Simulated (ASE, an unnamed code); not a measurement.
# ThI4 (P2_1/c) (80 atoms): cheaper and dearer calculations compared, part 2 of 3

Aim: see how far forces, energy, pressure and gap of ThI4 (P2_1/c) (80 atoms) move when the settings change, and what each change costs. A setting counts as converged where the r.m.s. difference of forces stays under 1 % of the r.m.s. force.

unnamed code; Kohn-Sham DFT, PBE, norm-conserving pseudopotentials, plane waves.

The cell: 16 Th and 64 I. The Brillouin zone is sampled at Γ only, in a cell whose shortest periodic width is 13 Å. Spin–orbit coupling is left out.

So far. Step 4 (Cutoff 761 eV): Forces differ from the reference by 1.2 meV/Å r.m.s., 1.7 % of their size, over a tolerance of 1 %; the energy by +11 meV/atom and the gap by +0.0087 eV.

**5. Dispersion D3(BJ)**

Semilocal functionals miss long-range dispersion, so a term for it is added. Such a term doesn't depend on the density, so the levels stay.

This step: Kohn-Sham DFT, PBE+D3(BJ), norm-conserving pseudopotentials, plane waves (unnamed code).

input.yaml reads:

```yaml
crystal:
  lattice:
    - [15.532, 0.0, 0.0]
    - [0.0, 16.136, 0.0]
    - [-5.77152, 0.0, 13.06465]
  atoms:
    [... the 80 atom lines of step 2 ...]
kpoints:
  mp_grid: { grid: [1, 1, 1] }
hamiltonian:
  xc: pbe
  pseudopotentials: { kind: nc, accuracy: standard }
  dispersion: d3bj
scf:
  occupations: { method: fixed }
output:
  forces: true
  stress: true
  eigenvalues: true
```

Command:

```bash
$ dft run input.yaml --threads 8 --pin off --max-ram 15872MiB --backend cpu --events-out ev --progress --plain --runs-dir out
```

Numbers of over 12 decimals in the logs are rounded to 6 here.

Output:

```text
[...]
Crystal: 80 atoms, lattice volume = 3274.319 Å³
Basis set: ecut = 952.398519 eV, 218481 PW (Γ), exchange–correlation on 320×360×288 points (8 copies of the dense FFT grid, shifted against one another)
Bands: 480, of which v1, the nominal top of the filled ones, is band 400 counted from 1 (399 counted from 0)
Symmetry: 1 space group operations
[...]
k-points: 1
[...]
SCF iter   1: F=—  HF=-98531.359895 eV  |F-HF|=—  |Δ(HF+E_count)|=         —  Δρ=3.71e-1  dr2=1.27e4  ethr=3.10e-3  ⟨swp⟩=6.0  Hψ=2028  notcnv=0  defer=60
[...]
SCF iter   5: F=—  HF=-98180.595050 eV  |F-HF|=—  |Δ(HF+E_count)|=    4.18e1  Δρ=4.82e-3  dr2=1.13e0  ethr=3.10e-3  ⟨swp⟩=6.0  Hψ=1247  notcnv=0  defer=62
[...]
SCF iter  16: F=—  HF=-98180.856786 eV  |F-HF|=—  |Δ(HF+E_count)|=   1.59e-8  Δρ=1.18e-6  dr2=1.74e-7  ethr=1.34e-10  ⟨swp⟩=4.0  Hψ=801  notcnv=0  defer=62
SCF iter  17: F=-98180.856786 eV  HF=-98180.856786 eV  |F-HF|=3.78e-8  |Δ(HF+E_count)|=   4.86e-8  Δρ=6.04e-7  dr2=5.36e-8  ethr=1.25e-11  ⟨swp⟩=56.0  Hψ=6765  notcnv=0
SCF 1 converged in 17 iterations: F = -98180.856786 eV  dr2 = 5.36e-8
SCF converged after 17 iterations
Free energy (F): -98180.856786 eV
[...]
Internal energy: -98180.856786 eV  (E = F + TS)
E sigma→0 (E₀):  -98180.856786 eV
Fermi energy:    5.328240 eV
[...]
Σ components = -98180.856786   (vs F -98180.856786, Δ=0.00e0)
--- Forces (eV/Å), atoms counted from 1 ---
  atom   1  Th    -0.14934551    -0.05259895    -0.08798106
  atom   2  Th     0.02528439    -0.14161401     0.11699335
  atom   3  Th     0.10559987    -0.04279079     0.06511914
  atom   4  Th    -0.06917862    -0.01663429    -0.25117434
[...]
atom  80  I     -0.02403495     0.06231000    -0.02619212
  max |Σ_I F_I| component: 1.32e-5 eV/Å
--- Stress (GPa, compression-positive) ---
        0.055521       0.058271      -0.027674
        0.058271       0.061235      -0.008123
       -0.027674      -0.008123       0.128962
  P = ⅓ Tr σ = 0.0819 GPa (0.819 kbar)
--- Band table (eV) ---
[...]
```

It took 2.9 min on 8 threads of Arm Neoverse V2, shared host; peak memory 12 GiB; 23 min of CPU time.

Forces differ from the reference by 8.7 meV/Å r.m.s., 12 % of their size; the pressure by -1.4 GPa.

**6. Support functions medium**

With localised support functions most steps grow linearly with size, though the diagonalisation grows faster unless the density matrix is cut; this run measures error and cost at this size.

This step: Kohn-Sham DFT, PBE, norm-conserving pseudopotentials, localised support functions (medium) (unnamed code).

input.yaml, the sections that differ from step 5:

```yaml
hamiltonian:
  xc: pbe
  pseudopotentials: { kind: nc, accuracy: standard }
scf:
  occupations: { method: fixed }
  eigensolver: { kind: { support_functions: { accuracy: medium } } }
  max_iter: 150
# crystal, kpoints, output: as in step 5
```

Output:

```text
Warning: scf.eigensolver.kind.support_functions: disabling space-group detection — the functions' gradient is summed over unrotated k-points, so no spatial operation reduces the k-mesh or symmetrises the density; time reversal is kept, so that k and −k are solved as one point where they differ and the mesh holds both, and exact exchange and, on two spinor components, a DFT+U term hold to it where the run has them: [...]
settings of this run that can trade accuracy for cost: scf.eigensolver.kind.support_functions [...]
Engine: dft, aarch64-unknown-linux-gnu
Pseudopotentials: kind: nc
Pseudopotential: Th, nc, valence charge 22, recommended cutoff 950 eV (normal), Th.nc.paw
Pseudopotential: I, nc, valence charge 7, recommended cutoff 952.398519 eV (normal), I.nc.paw (PseudoDojo's, or run here from an input of PseudoDojo's; its table is named by hamiltonian.pseudopotentials.accuracy)
[... 5 lines on functional and potentials left out ...]
Error: memory limit exceeded: the `scf loop` phase needs 27.27 GiB against the run's memory maximum of 15.50 GiB; largest carriers: support functions 21.87 GiB, density mixer 2.24 GiB, ion tables 1.01 GiB, iteration grids 0.52 GiB, unmodelled-tail allowance 0.47 GiB; this run sums exchange and correlation above basis.xc_grid: [...]
with nothing else changed it takes a maximum of at least 27.27 GiB, with nothing to spare, and 30.00 GiB leaves up to a tenth: --max-ram 30.00GiB where that set the maximum, else more of the term that did, and with no share typed, where 30.00 GiB is over 0.88 of the host's memory or its container's limit, [...]
```

Elapsed: 3.9 s, on 8 threads; peak memory 1 GiB.

The run ended with an error.

The program's message: “Error: memory limit exceeded: the `scf loop` phase needs 27.27 GiB against the run's memory maximum of 15.50 GiB; largest carriers: support functions 21.87 GiB, density mixer 2.24 GiB, ion tables 1.01 …”

The refusal is over memory: the job needs 27.27 GiB where 15.50 GiB were allowed.

**7. Support functions medium**

After the refusal for memory the run is tried again with basis.xc_grid typed, in the hope of saving memory. Against the reference, the basis becomes support functions and the exchange-correlation grid changes.

Edit input.yaml of step 6 so:

```diff
@@ -20 +20,3 @@
   eigenvalues: true
+basis:
+  xc_grid: 1
```

Output:

```text
Warning: scf.eigensolver.kind.support_functions: disabling space-group detection — the functions' gradient is summed over unrotated k-points, so no spatial operation reduces the k-mesh or symmetrises the density; time reversal is kept, so that k and −k are solved as one point where they differ and the mesh holds both, and exact exchange and, on two spinor components, a DFT+U term hold to it where the run has them: [...]
Warning: support functions under the default level of basis.xc_grid: at basis.xc_grid: 1 exchange and correlation are summed on fewer points, where forces can miss the bounds of the functions' level; take no difference of energies between a run at 1 and one at another level, and run at basis.xc_grid: [...]
settings of this run that can trade accuracy for cost: scf.eigensolver.kind.support_functions [...]
Engine: dft, aarch64-unknown-linux-gnu
Pseudopotentials: kind: nc
Pseudopotential: Th, nc, valence charge 22, recommended cutoff 950 eV (normal), Th.nc.paw
Pseudopotential: I, nc, valence charge 7, recommended cutoff 952.398519 eV (normal), I.nc.paw (PseudoDojo's, or run here from an input of PseudoDojo's; its table is named by hamiltonian.pseudopotentials.accuracy)
[... 5 lines on functional and potentials left out ...]
Error: memory limit exceeded: the `scf loop` phase needs 27.10 GiB against the run's memory maximum of 15.50 GiB; largest carriers: support functions 21.87 GiB, density mixer 2.24 GiB, iteration grids 1.35 GiB, unmodelled-tail allowance 0.47 GiB, ion tables 0.31 GiB; wavefunction blocks cannot be spilled: a run on support functions holds no wavefunction block
with nothing else changed it takes a maximum of at least 27.10 GiB, with nothing to spare, and 29.81 GiB leaves up to a tenth: --max-ram 29.81GiB where that set the maximum, else more of the term that did, and with no share typed, where 29.81 GiB is over 0.88 of the host's memory or its container's limit, [...]
```

Wall time 4 s (8 threads); peak memory 1 GiB.

The run ended with an error.

The program's message: “Error: memory limit exceeded: the `scf loop` phase needs 27.10 GiB against the run's memory maximum of 15.50 GiB; largest carriers: support functions 21.87 GiB, density mixer 2.24 GiB, iteration grids …”

The refusal is over memory: the job needs 27.10 GiB where 15.50 GiB were allowed.

**8. Cutoff 1190 eV**

The basis is enlarged, to see how much basis error the reference still holds. It goes from 952.399 to 1190 eV.

This step: Kohn-Sham DFT, PBE, norm-conserving pseudopotentials, plane waves (unnamed code).

input.yaml, the sections that differ from step 7:

```yaml
scf:
  occupations: { method: fixed }
basis:
  ecutwfc: "1190 eV"
# crystal, kpoints, hamiltonian, output: as in step 7
```

Output:

```text
[...]
Crystal: 80 atoms, lattice volume = 3274.319 Å³
Basis set: ecut = 1190 eV, 305213 PW (Γ), exchange–correlation on 360×384×324 points (8 copies of the dense FFT grid, shifted against one another)
Bands: 480, of which v1, the nominal top of the filled ones, is band 400 counted from 1 (399 counted from 0)
Symmetry: 1 space group operations
[...]
k-points: 1
[...]
SCF iter   1: F=—  HF=-98504.577008 eV  |F-HF|=—  |Δ(HF+E_count)|=         —  Δρ=3.70e-1  dr2=1.26e4  ethr=3.10e-3  ⟨swp⟩=5.0  Hψ=1670  notcnv=0  defer=60
[...]
SCF iter   5: F=—  HF=-98153.331178 eV  |F-HF|=—  |Δ(HF+E_count)|=    4.14e1  Δρ=7.45e-3  dr2=2.58e0  ethr=3.10e-3  ⟨swp⟩=15.0  Hψ=1334  notcnv=0  defer=42
[...]
SCF iter  18: F=—  HF=-98154.178588 eV  |F-HF|=—  |Δ(HF+E_count)|=   4.44e-8  Δρ=1.08e-6  dr2=1.11e-7  ethr=4.35e-11  ⟨swp⟩=2.0  Hψ=724  notcnv=0  defer=40
SCF iter  19: F=-98154.178588 eV  HF=-98154.178588 eV  |F-HF|=1.46e-8  |Δ(HF+E_count)|=   6.96e-9  Δρ=3.86e-7  dr2=1.75e-8  ethr=1.25e-11  ⟨swp⟩=193.0  Hψ=10607  notcnv=0
SCF 1 converged in 19 iterations: F = -98154.178588 eV  dr2 = 1.75e-8
SCF converged after 19 iterations
Free energy (F): -98154.178588 eV
[...]
Internal energy: -98154.178588 eV  (E = F + TS)
E sigma→0 (E₀):  -98154.178588 eV
Fermi energy:    5.328182 eV
[...]
Σ components = -98154.178588   (vs F -98154.178588, Δ=0.00e0)
--- Forces (eV/Å), atoms counted from 1 ---
  atom   1  Th    -0.15325572    -0.05229550    -0.07785462
  atom   2  Th     0.02871558    -0.14097229     0.10649377
  atom   3  Th     0.10899788    -0.04342335     0.05471506
  atom   4  Th    -0.07267456    -0.01698422    -0.24067440
[...]
atom  80  I     -0.03425529     0.07120207    -0.01007377
  max |Σ_I F_I| component: 1.07e-5 eV/Å
--- Stress (GPa, compression-positive) ---
        1.441642       0.058247      -0.018062
        0.058247       1.453031      -0.008142
       -0.018062      -0.008142       1.480028
  P = ⅓ Tr σ = 1.4582 GPa (14.582 kbar)
--- Band table (eV) ---
[...]
```

Run time: 15 min. Hardware: 8 threads; peak memory 14 GiB; 1.8 h of CPU time.

The program notes that it cut back its work space to fit the memory limit.

Forces differ from the reference by 0.18 meV/Å r.m.s., 0.25 % of their size, well within a tolerance of 1 %; the energy by -0.46 meV/atom. It took 15 min and 19 cycles; the reference's time can't be set against it, since the two runs asked for unlike analyses.

Runs without a result: support functions medium (refused); support functions medium (refused).

**9. The ladder side by side**

Each row is set against the plane-wave reference (Kohn-Sham DFT, PBE, norm-conserving pseudopotentials, plane waves; r.m.s. force component 0.0731 eV/Å). Energies are set beside the reference only for runs with its functional, potentials and electron count. The program adds a Pulay correction for the finite basis to its stress, so pressure follows the cutoff otherwise than in a code without one. Times are for 8 threads of Arm Neoverse V2, shared host. The reference's time includes the DOS and grids, which some other runs skip.

| run | Δ force, r.m.s. (meV/Å) | share of r.m.s. force (%) | Δ energy (meV/atom) | Δ pressure (GPa) | Δ gap (eV) | cycles | time | host memory (GiB) |
| --- | --- | --- | --- | --- | --- | --- | --- | --- |
| reference | - | - | - | - | - | 17 | 3.5 min | 12 |
| cutoff 571 eV | 8.77 | 12.0 | 223 | 0.0268 | 0.113 | 15 | 68 s | 5.8 |
| cutoff 761 eV | 1.23 | 1.68 | 11.3 | -0.0065 | 0.0087 | 17 | 2 min | 8.5 |
| dispersion D3(BJ) | 8.73 | 11.9 | - | -1.38 | 0 | 17 | 2.9 min | 12 |
| cutoff 1190 eV | 0.183 | 0.251 | -0.463 | -0.0023 | -2.0e-4 | 19 | 15 min | 14 |

**10. The reference in detail**

With the settings judged, the reference run is read for its physics.

Length of the force by element:

| element | coordination | atoms | mean length of the force (eV/Å) | spread | least | most |
| --- | --- | --- | --- | --- | --- | --- |
| I | all | 64 | 0.0935 | 0.053 | 0.0209 | 0.243 |
| Th | all | 16 | 0.170 | 0.0704 | 0.0672 | 0.321 |

Intrinsic-atomic-orbital charges by element:

| element | coordination | atoms | mean charge (e) | spread | least | most |
| --- | --- | --- | --- | --- | --- | --- |
| I | all | 64 | -0.075 | 0.025 | -0.126 | -0.0357 |
| Th | all | 16 | 0.300 | 0.0065 | 0.291 | 0.312 |

States in the cell by windows of 1 eV, zero at the Fermi level; the larger projections on atomic orbitals stand beside the total:

| from (eV) | to (eV) | total | I p | Th d | I s | Th p |
| --- | --- | --- | --- | --- | --- | --- |
| -18 | -17 | 96.0 | 2.3 | 0.1 | 1.9 | 91.6 |
| -17 | -13 | 0.0 | 0.0 | 0.0 | 0.0 | 0.0 |
| -13 | -12 | 13.9 | 0.1 | 0.1 | 11.0 | 0.2 |
| -12 | -11 | 114.1 | 0.7 | 6.1 | 103.3 | 2.1 |
| -11 | -5 | 0.0 | 0.0 | 0.0 | 0.0 | 0.0 |
| -5 | -4 | 0.4 | 0.3 | 0.0 | 0.0 | 0.0 |
| -4 | -3 | 69.2 | 53.8 | 9.3 | 1.3 | 0.3 |
| -3 | -2 | 111.2 | 92.5 | 12.8 | 1.3 | 1.0 |
| -2 | -1 | 120.0 | 103.7 | 8.7 | 1.0 | 0.6 |
| -1 | 0 | 80.0 | 73.6 | 2.2 | 0.3 | 0.2 |
| 0 | 1 | 3.2 | 3.0 | 0.0 | 0.0 | 0.0 |
| 1 | 2 | 8.3 | 0.5 | 2.6 | 0.0 | 0.0 |

The curve was stored every 0.10 eV, coarse against its broadening of 0.08 eV, so these counts are rough.

With fixed occupations the program's Fermi level is the highest filled level; weight inside the gap is the broadening of levels at its edges.

The stored curve holds about 608 of the 800 electrons; the rest, give or take the few that broadening carries across the Fermi level, lie in deeper levels below its range.

The levels nearest the highest filled one (over half full), pooled over k-points and spins:

| level less the highest filled one (eV) | occupation |
| --- | --- |
| -0.165 | 2 |
| -0.159 | 2 |
| -0.08 | 2 |
| -0.0284 | 2 |
| -0.0133 | 2 |
| 0 | 2 |
| 1.84 | 0 |
| 1.89 | 0 |
| 1.91 | 0 |
| 1.98 | 0 |
| 2.02 | 0 |
| 2.03 | 0 |

Electrostatic potential energy in the ab plane at fractional z = 0.179, with atoms of Th and I within 0.2 Å of it. With pseudopotentials it is smooth inside the atoms' cores, unlike the true potential.

Values in eV, 13 rows by 16 columns, each cell a mean:
```
-30   2   8  10  11  10   6 -23 -30   2   8  10  11  10   6 -22
  7   9  10  11  11   9   3   4   7   9  10  11  11   9   3   5
  9  10  10  11  11   9   3   5   9  10  10  11  11   9   4   5
 -1 -26   2  10   9   6   7   7  -1 -26   2  10   9   6   7   8
 -4 -34   0  10  -6 -53 -12   8  -4 -34   0  10  -6 -53 -12   8
-22   3   9  10   3 -20  -2 -15 -21   3  10  10   3 -21  -2 -15
-45  -5   8  10  10   9   3 -43 -45  -4   8  10  10   9   3 -44
 -1   7   9  10  11  10   6   0  -1   7   9  10  11  10   7   0
  9  10  11  11  11   9   1   4   9  10  11  11  11   9   1   5
  6   2   8  11  10   9   7   7   7   3   9  11  11   9   7   7
 -9 -54  -5  10   3 -17   1   8  -9 -52  -4  10   3 -18   1   8
  0  -4   7  10  -8 -56 -12   4   0  -3   7  10  -7 -55 -13   4
-40  -4   9  10   9   5   2 -36 -40  -4   9  10   9   5   2 -37
```
Columns run along a (15.5 Å; values clipped at the 3rd and 97th percentile), rows up along b (16.1 Å). Atoms in or near the plane, at fractional coordinates: Th at (0.00, 0.01), I at (0.34, 0.13), Th at (0.00, 0.51), I at (0.34, 0.63), Th at (0.50, 0.01), I at (0.84, 0.13), Th at (0.50, 0.51), I at (0.84, 0.63).

Valence density in the ab plane at fractional z = 0.179, with atoms of Th and I within 0.2 Å of it. It is the smooth field of the valence electrons, not physical close to the nuclei.

Ten steps, logarithmic in the rise over the least value, from '0' (0.0 e/Å³) to '9' (7.8 e/Å³), each cell a mean:
```
98632111110000000124799863211111000000012479
43211111110000001122344321111111000000112234
11111111000000012333321111111100000001233332
11000000000000123444321100000000000012344432
11000000000000112343321100000000000001233332
12222210000000011222211222221000000001122221
24444432100011222211112444443210001122221111
34433443100134444321123443344310013444432112
24444432101244323432112444443210124432343211
33333211001244434432223333321100124443443222
87531100000123343334578753110000012334333457
89842111000000111135898974211110000011112589
98632111110000000124799863211111000000012479
43211111110000001122344321111111000000112234
11111111000000012333321111111100000001233332
11000000000000123444321100000000000012334432
11000000000000012333321100000000000001233332
12222210000000011222111222221000000001122211
24444432100011222211112444443210001122221111
34433443100134444321123443344310013444432112
24444432101244323432112444443210124432343211
33333211001244434432223333321100124443443222
87531100000123343334578753110000012334333457
89842111100000111125898984211110000011112589
```
Columns run along a (15.5 Å), rows up along b (16.1 Å). Atoms in or near the plane, at fractional coordinates: Th at (0.00, 0.01), I at (0.34, 0.13), Th at (0.00, 0.51), I at (0.34, 0.63), Th at (0.50, 0.01), I at (0.84, 0.13), Th at (0.50, 0.51), I at (0.84, 0.63).

Mean intrinsic-atomic-orbital charges: I -0.07, Th +0.30 e. Charges this small depend on the projection, at times even in sign.

(Part 2 of 3 ends here.)

[Logs are printed without paths, hosts, clocks, repeated set-up lines and the standing remarks that a program may print on its own settings, such as how far it seeks lower states.]

[Hosts, paths, dates, database ids (printed as entryN), source tags and the programs' standing remarks are cut or masked in the printed files.]
